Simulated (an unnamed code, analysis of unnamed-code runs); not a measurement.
# CsCaF3 (Pm-3m), V_F hop (3.2 Å): attempt frequency at charge 0

Aim: the prefactor of a hop in CsCaF3 (Pm-3m) (V_F hop (3.2 Å), charge 0) from the modes of the moving atom at the start and at the top of a path found beforehand. Model: a cell of 60 host atoms with 1 F taken out.

Main program and level: unnamed code; plane-wave PAW DFT, PBEsol; finite-difference force constants of the moving atom alone.

**1. The starting structure**

The cell holds 59 atoms: 12 Cs, 12 Ca and 35 F. Its edges and angles: a = 10.048 Å, b = 12.710 Å, c = 8.987 Å, α = 90.0°, β = 90.0°, γ = 108.4°. It derives from CsCaF3 (space group Pm-3m). Nearest the centre at fractional (0.667, 0.542, 0.250): F38 at 1.60 Å, Ca6 at 1.61 Å, F15 at 2.75 Å, F30 at 2.76 Å, Cs33 at 2.79 Å, Cs47 at 2.79 Å, F41 at 3.55 Å, F9 at 3.55 Å.

The cell's shortest repeat is 9.0 Å.

**2. Vibrations of the moving atom at the start point**

Harmonic transition-state theory takes the prefactor from the modes at the minimum and at the top. Only the moving atom is displaced, by 0.02 Å, which takes six displaced runs and a reference; the host's atoms are held.

Input file q0_M1.start.modes/input.yaml:

```yaml
crystal:
  lattice:
    - [8.98746481, 4.4937324, 0.0]
    - [-8.98746481, 8.98746481, 0.0]
    - [0.0, 0.0, 8.98746481]
  atoms:
    - { symbol: Cs, position: [-1.997e-05, 0.00026694, 0.00026001] }
    - { symbol: Cs, position: [0.33304195, 0.33303267, 0.00023054] }
    - { symbol: Cs, position: [0.6665203, 0.16642703, 0.00024105] }
    - { symbol: Ca, position: [-0.00040892, 0.25008641, 0.2504001] }
    - { symbol: Ca, position: [0.33324753, 0.08334324, 0.25040691] }
    - { symbol: Ca, position: [0.66468576, 0.41489699, 0.25040282] }
    - { symbol: F, position: [0.16647895, 0.16674969, 0.25038201] }
    - { symbol: F, position: [0.50000553, -6.885e-05, 0.25043916] }
    - { symbol: F, position: [0.83147303, 0.33218539, 0.25044431] }
    - { symbol: F, position: [0.1662272, 0.41677768, 0.25041147] }
    - { symbol: F, position: [0.49941219, 0.24944794, 0.25036991] }
    - { symbol: F, position: [0.83324021, 0.08334498, 0.25040666] }
    - { symbol: F, position: [-0.00018735, 0.24975277, 0.0003498] }
    - { symbol: F, position: [0.33324921, 0.08331571, 0.00041796] }
    - { symbol: F, position: [0.66517299, 0.4152658, 0.00079548] }
    - { symbol: Cs, position: [-2.245e-05, 0.000263, 0.50055286] }
    - { symbol: Cs, position: [0.33307409, 0.33310255, 0.50062437] }
    - { symbol: Cs, position: [0.66650732, 0.16642229, 0.50055924] }
    - { symbol: Ca, position: [3.694e-05, 0.24958802, 0.7504109] }
    - { symbol: Ca, position: [0.33324735, 0.08333997, 0.7504018] }
    - { symbol: Ca, position: [0.66664378, 0.41664527, 0.75042972] }
    - { symbol: F, position: [0.16614481, 0.16602118, 0.75044384] }
    - { symbol: F, position: [0.50032981, 0.0006442, 0.75034871] }
    - { symbol: F, position: [0.83352393, 0.33325602, 0.75042811] }
    - { symbol: F, position: [0.16870607, 0.41548265, 0.75032769] }
    - { symbol: F, position: [0.49965965, 0.25011531, 0.75039983] }
    - { symbol: F, position: [0.83322815, 0.08335179, 0.7503887] }
    - { symbol: F, position: [-0.00021285, 0.24971477, 0.50046285] }
    - { symbol: F, position: [0.33325243, 0.0833793, 0.50038937] }
    - { symbol: F, position: [0.66531895, 0.41532437, 0.50000645] }
    - { symbol: Cs, position: [0.00242807, 0.49878952, -0.00308206] }
    - { symbol: Cs, position: [0.33342577, 0.83358408, 0.00019215] }
    - { symbol: Cs, position: [0.66421426, 0.66810459, -0.00313425] }
    - { symbol: Ca, position: [0.00180697, 0.75178433, 0.25039941] }
    - { symbol: Ca, position: [0.33324805, 0.58334348, 0.25040448] }
    - { symbol: Ca, position: [0.66690443, 0.91660179, 0.25040082] }
    - { symbol: F, position: [0.16776053, 0.66820893, 0.25034691] }
    - { symbol: F, position: [0.498761, 0.49849687, 0.25049597] }
    - { symbol: F, position: [0.83502219, 0.83450108, 0.2503045] }
    - { symbol: F, position: [0.16706647, 0.91724701, 0.25048975] }
    - { symbol: F, position: [0.50027431, 0.7499077, 0.25038661] }
    - { symbol: F, position: [0.00127214, 0.75139104, 0.00080042] }
    - { symbol: F, position: [0.33332374, 0.58335157, 0.00032228] }
    - { symbol: F, position: [0.66668903, 0.9169889, 0.00033973] }
    - { symbol: Cs, position: [0.00227633, 0.49858774, 0.50394047] }
    - { symbol: Cs, position: [0.3334514, 0.83365096, 0.50057918] }
    - { symbol: Cs, position: [0.66406465, 0.66788993, 0.50387081] }
    - { symbol: Ca, position: [-0.00014706, 0.75004355, 0.75037895] }
    - { symbol: Ca, position: [0.33324784, 0.58334157, 0.75040225] }
    - { symbol: Ca, position: [0.66645999, 0.9171001, 0.75039116] }
    - { symbol: F, position: [0.1660169, 0.66606872, 0.75038583] }
    - { symbol: F, position: [0.50045244, 0.50058783, 0.75038638] }
    - { symbol: F, position: [0.83301053, 0.83347048, 0.75042858] }
    - { symbol: F, position: [0.16685597, 0.9165592, 0.75036765] }
    - { symbol: F, position: [0.49779618, 0.75119705, 0.75048672] }
    - { symbol: F, position: [0.8332265, 0.58335534, 0.75045046] }
    - { symbol: F, position: [0.0012428, 0.75138743, 0.50001211] }
    - { symbol: F, position: [0.33316127, 0.58333349, 0.50048323] }
    - { symbol: F, position: [0.66669357, 0.91690077, 0.50045151] }
  symmetry: { detect: false }
basis:
  ecutwfc: 420
  xc_grid: 2
hamiltonian:
  xc: pbesol
kpoints:
  mp_grid: { grid: [1, 1, 1], shift: [0.25, 0.25, 0.25] }
magnetization:
  spin_polarized: true
  initial_magnetization: 1
  spin_locking: { lock_magnetization: hard }
scf:
  occupations: { method: fixed }
  max_iter: 100
phonons:
  supercell: [1, 1, 1]
  displaced_sites: [37]
  amplitude: 0.02
```

The run is started by

```bash
dft run input.yaml --threads 32 --pin off --max-ram 84787MiB --backend cuda --events-out ev --progress --plain --runs-dir out --max-vram 78GiB
```

Numbers of over 12 decimals in the logs are rounded to 6 here.

The log of the run:

```text
Engine: dft, aarch64-unknown-linux-gnu
[...]
Pseudopotential: Cs, paw, valence charge 9, recommended cutoff 420 eV (normal), Cs.paw
Pseudopotential: Ca, paw, valence charge 10, recommended cutoff 420 eV (normal), Ca.paw
Pseudopotential: F, paw, valence charge 7, recommended cutoff 420 eV (normal), F.paw
Functional definition: PBEsol
[...]
Crystal: 59 atoms, lattice volume = 1088.937 Å³
Basis set: ecut = 420 eV, 21293 PW (Γ), exchange–correlation on 144×180×128 points (8 copies of the dense FFT grid, shifted against one another)
Bands: 296, of which v1, the nominal top of the filled ones, is band 237 counted from 1 (236 counted from 0)
[...]
k-points: 1
[...]
Functional: x = pbesol(κ = 0.804, μ = 0.123457), c = pbesol(β = 0.046)
SCF 1 converged in 12 iterations: F = -116674.407761 eV  dr2 = 2.10e-8
[...]
SCF iter   1: F=—  HF=-116674.405570 eV  |F-HF|=—  |Δ(HF+E_count)|=         —  Δρ=8.09e-7 (↑6.76e-7 ↓8.09e-7)  dr2=1.57e-8  dr2_m=1.95e-10  M=1.000 μB ∫|m|=1.014 μB  β_m=0.30  ethr=6.96e-8  ⟨swp⟩=6.5  [...]
[...]
spin=Collinear: Resta preconditioning applied to the charge; magnetization (m = ρ↑ − ρ↓) channel mixes plain (no charge-response kernel on spin).
[...]
SCF 2 converged in 4 iterations: F = -116674.407761 eV  dr2 = 8.72e-10
[...]
SCF 8 converged in 7 iterations: F = -116674.407468 eV  dr2 = 1.06e-11
SCF converged after 4 iterations
[...]
--- Phonons: 6 displaced members + reference (amplitude 0.02 Å, Σ member SCF iterations 48) ---
  symmetry images taken by strict's conditions (phonons.symmetry_images: auto; settled by no image being taken that strict refuses)
  force constants formed among 1 of 59 sites (F 37); the other 58 at rest. The modes move the named sites alone.
  the frequencies, the zero-point energy and the sums are of the block with the acoustic sum rule laid on its rows. Row sums over every site: 5.4e-5 eV/Å² at the most
  transpose residual: 3.8e-5 eV/Å²
  largest component of a force at the reference: 9.1e-4 eV/Å on a named site, 2.4e-3 eV/Å on a site at rest
  frequencies among the named sites at Γ of the cell (cm⁻¹): 141.85 145.77 344.51
  unstable modes among the named sites: 0
  frequencies as built, with no sum rule (cm⁻¹): 141.85 145.77 344.51
  zero-point energy: 0.039187 eV/cell   skipped modes (ω ≤ 0): 0
  not written: the harmonic force-constant file, the file of eigenvectors (these modes' are written with the force constants), the density of states and the dispersion, which are of every site
[...]
```

Run time: 5.2 s. Hardware: 1 × NVIDIA GB200 with 32 threads of Arm Neoverse V2, shared host; peak memory 2.2 GiB; 23 s of CPU time.

Read from the output:

```yaml
free_energy: -116674.4078 eV
total_moment: 1 μB
integral_of_the_absolute_spin_density: 1.014 μB
spin_contamination: 6.48e-4
frequencies_of_moving_atom: 141.9, 145.8, 344.5 cm⁻¹ (negative: imaginary)
```

The three modes are 142, 146 and 345 cm⁻¹: all real, a minimum for this atom with the others held.

**3. Vibrations of the moving atom at the top of the path**

The same at the top, where the mode along the path should be imaginary.

Input file q0_M1.top.modes/input.yaml:

```yaml
crystal:
  lattice:
    - [8.98746481, 4.4937324, 0.0]
    - [-8.98746481, 8.98746481, 0.0]
    - [0.0, 0.0, 8.98746481]
  atoms:
    - { symbol: Cs, position: [-0.00045447, 0.00012407, 0.00084434] }
    - { symbol: Cs, position: [0.33140608, 0.32738153, -0.00442058] }
[... 3 atom lines left out ...]
    - { symbol: Ca, position: [0.66743397, 0.41447544, 0.2503763] }
[... 2 atom lines left out ...]
    - { symbol: F, position: [0.83335794, 0.32903525, 0.25004066] }
[... 1 atom line left out ...]
    - { symbol: F, position: [0.50073949, 0.2460648, 0.24947943] }
[... 3 atom lines left out ...]
    - { symbol: F, position: [0.66614026, 0.41113519, -0.00030393] }
[... 14 atom lines left out ...]
    - { symbol: F, position: [0.66672913, 0.41041737, 0.50088543] }
[... 2 atom lines left out ...]
    - { symbol: Cs, position: [0.66639016, 0.67447787, -0.01828876] }
    - { symbol: Ca, position: [-0.00223296, 0.75137079, 0.25030239] }
    - { symbol: Ca, position: [0.33173777, 0.58669915, 0.25039695] }
[... 2 atom lines left out ...]
    - { symbol: F, position: [0.66693774, 0.58096707, 0.2505839] }
    - { symbol: F, position: [0.83902442, 0.83930903, 0.25035986] }
[... 1 atom line left out ...]
    - { symbol: F, position: [0.49287323, 0.75327725, 0.25044779] }
[... 5 atom lines left out ...]
    - { symbol: Cs, position: [0.66645228, 0.6745239, 0.51906847] }
[... 11 atom lines left out ...]
    - { symbol: F, position: [0.66655399, 0.91800637, 0.50081803] }
  symmetry: { detect: false }
basis:
  ecutwfc: 420
  xc_grid: 2
hamiltonian:
  xc: pbesol
kpoints:
  mp_grid: { grid: [1, 1, 1], shift: [0.25, 0.25, 0.25] }
magnetization:
  spin_polarized: true
  initial_magnetization: 1
  spin_locking: { lock_magnetization: hard }
scf:
  occupations: { method: fixed }
  max_iter: 100
phonons:
  supercell: [1, 1, 1]
  displaced_sites: [37]
  amplitude: 0.02
```

The log of the run:

```text
[...]
Crystal: 59 atoms, lattice volume = 1088.937 Å³
Basis set: ecut = 420 eV, 21293 PW (Γ), exchange–correlation on 144×180×128 points (8 copies of the dense FFT grid, shifted against one another)
Bands: 296, of which v1, the nominal top of the filled ones, is band 237 counted from 1 (236 counted from 0)
[...]
k-points: 1
[...]
SCF 1 converged in 15 iterations: F = -116673.098578 eV  dr2 = 1.66e-8
[...]
SCF iter   1: F=—  HF=-116673.096394 eV  |F-HF|=—  |Δ(HF+E_count)|=         —  Δρ=9.39e-7 (↑9.39e-7 ↓7.36e-7)  dr2=4.08e-8  dr2_m=9.23e-10  M=1.000 μB ∫|m|=1.040 μB  β_m=0.30  ethr=7.49e-8  ⟨swp⟩=6.0  [...]
[...]
SCF 2 converged in 4 iterations: F = -116673.098578 eV  dr2 = 6.82e-10
[...]
SCF 5 converged in 10 iterations: F = -116673.097850 eV  dr2 = 6.52e-11
[...]
SCF 8 converged in 7 iterations: F = -116673.097851 eV  dr2 = 1.47e-11
SCF converged after 4 iterations
[...]
transpose residual: 1.3e-4 eV/Å²
[...]
frequencies among the named sites at Γ of the cell (cm⁻¹): -197.12 238.27 352.07
  unstable modes among the named sites: 1
  frequencies as built, with no sum rule (cm⁻¹): -197.12 238.27 352.07
  zero-point energy: 0.036596 eV/cell   skipped modes (ω ≤ 0): 1, of them read as no rigid motion or as one in doubt: 1 (1.000e0 modes/cell left out, lowest -197.12 cm⁻¹)
[...]
```

Elapsed: 5.7 s, on 1 × NVIDIA GB200 with 32 threads; peak memory 2.2 GiB.

This step gave:

- free energy: -116673.0986 eV
- total moment: 1 μB
- integral of the absolute spin density: 1.042 μB
- spin contamination: 0.001651
- frequencies of moving atom: -197.1, 238.3, 352.1 cm⁻¹ (negative: imaginary)

The three modes are 197i, 238 and 352 cm⁻¹: one imaginary, a saddle of first order for this atom with the others held.

**4. Attempt frequency and hop rate**

Analysis of the runs above: harmonic transition-state theory from the moving atom's modes alone (Vineyard), PBEsol.

It gives:

| Quantity | Value |
| --- | --- |
| attempt frequency | 2.546 THz |

Table of hop rate by temperature:

```tsv
temperature (K)	hop rate (1/s)
200	2.6e-21
300	2.6e-10
400	8.1e-5
600	25.7
800	14400
1000	6.4e5
```

**5. Results**

```
attempt frequency (attempt frequency and hop rate) : 2.55 THz
```

In words: The attempt frequency, the product of the three frequencies at the start over that of the two real ones at the top (Vineyard), is 2.5 THz. With the barrier of 1.31 eV it gives 2.6e+01 hops a second at 600 K along this one path; equivalent neighbouring sites multiply that. The host's atoms were held, though they move along the path too, so the prefactor is rough. What this leaves open: one k-point off the zone centre stands for the whole zone; periodic copies of the defect are only 9.0 Å apart; PBEsol makes the gap too small and tends to spread out bound carriers; spin–orbit coupling, which can matter with heavy atoms, is left out.

[Logs are printed without paths, hosts, clocks, repeated set-up lines and the standing remarks that a program may print on its own settings, such as how far it seeks lower states.]

[Hosts, paths, dates, database ids (printed as entryN), source tags and the programs' standing remarks are cut or masked in the printed files.]
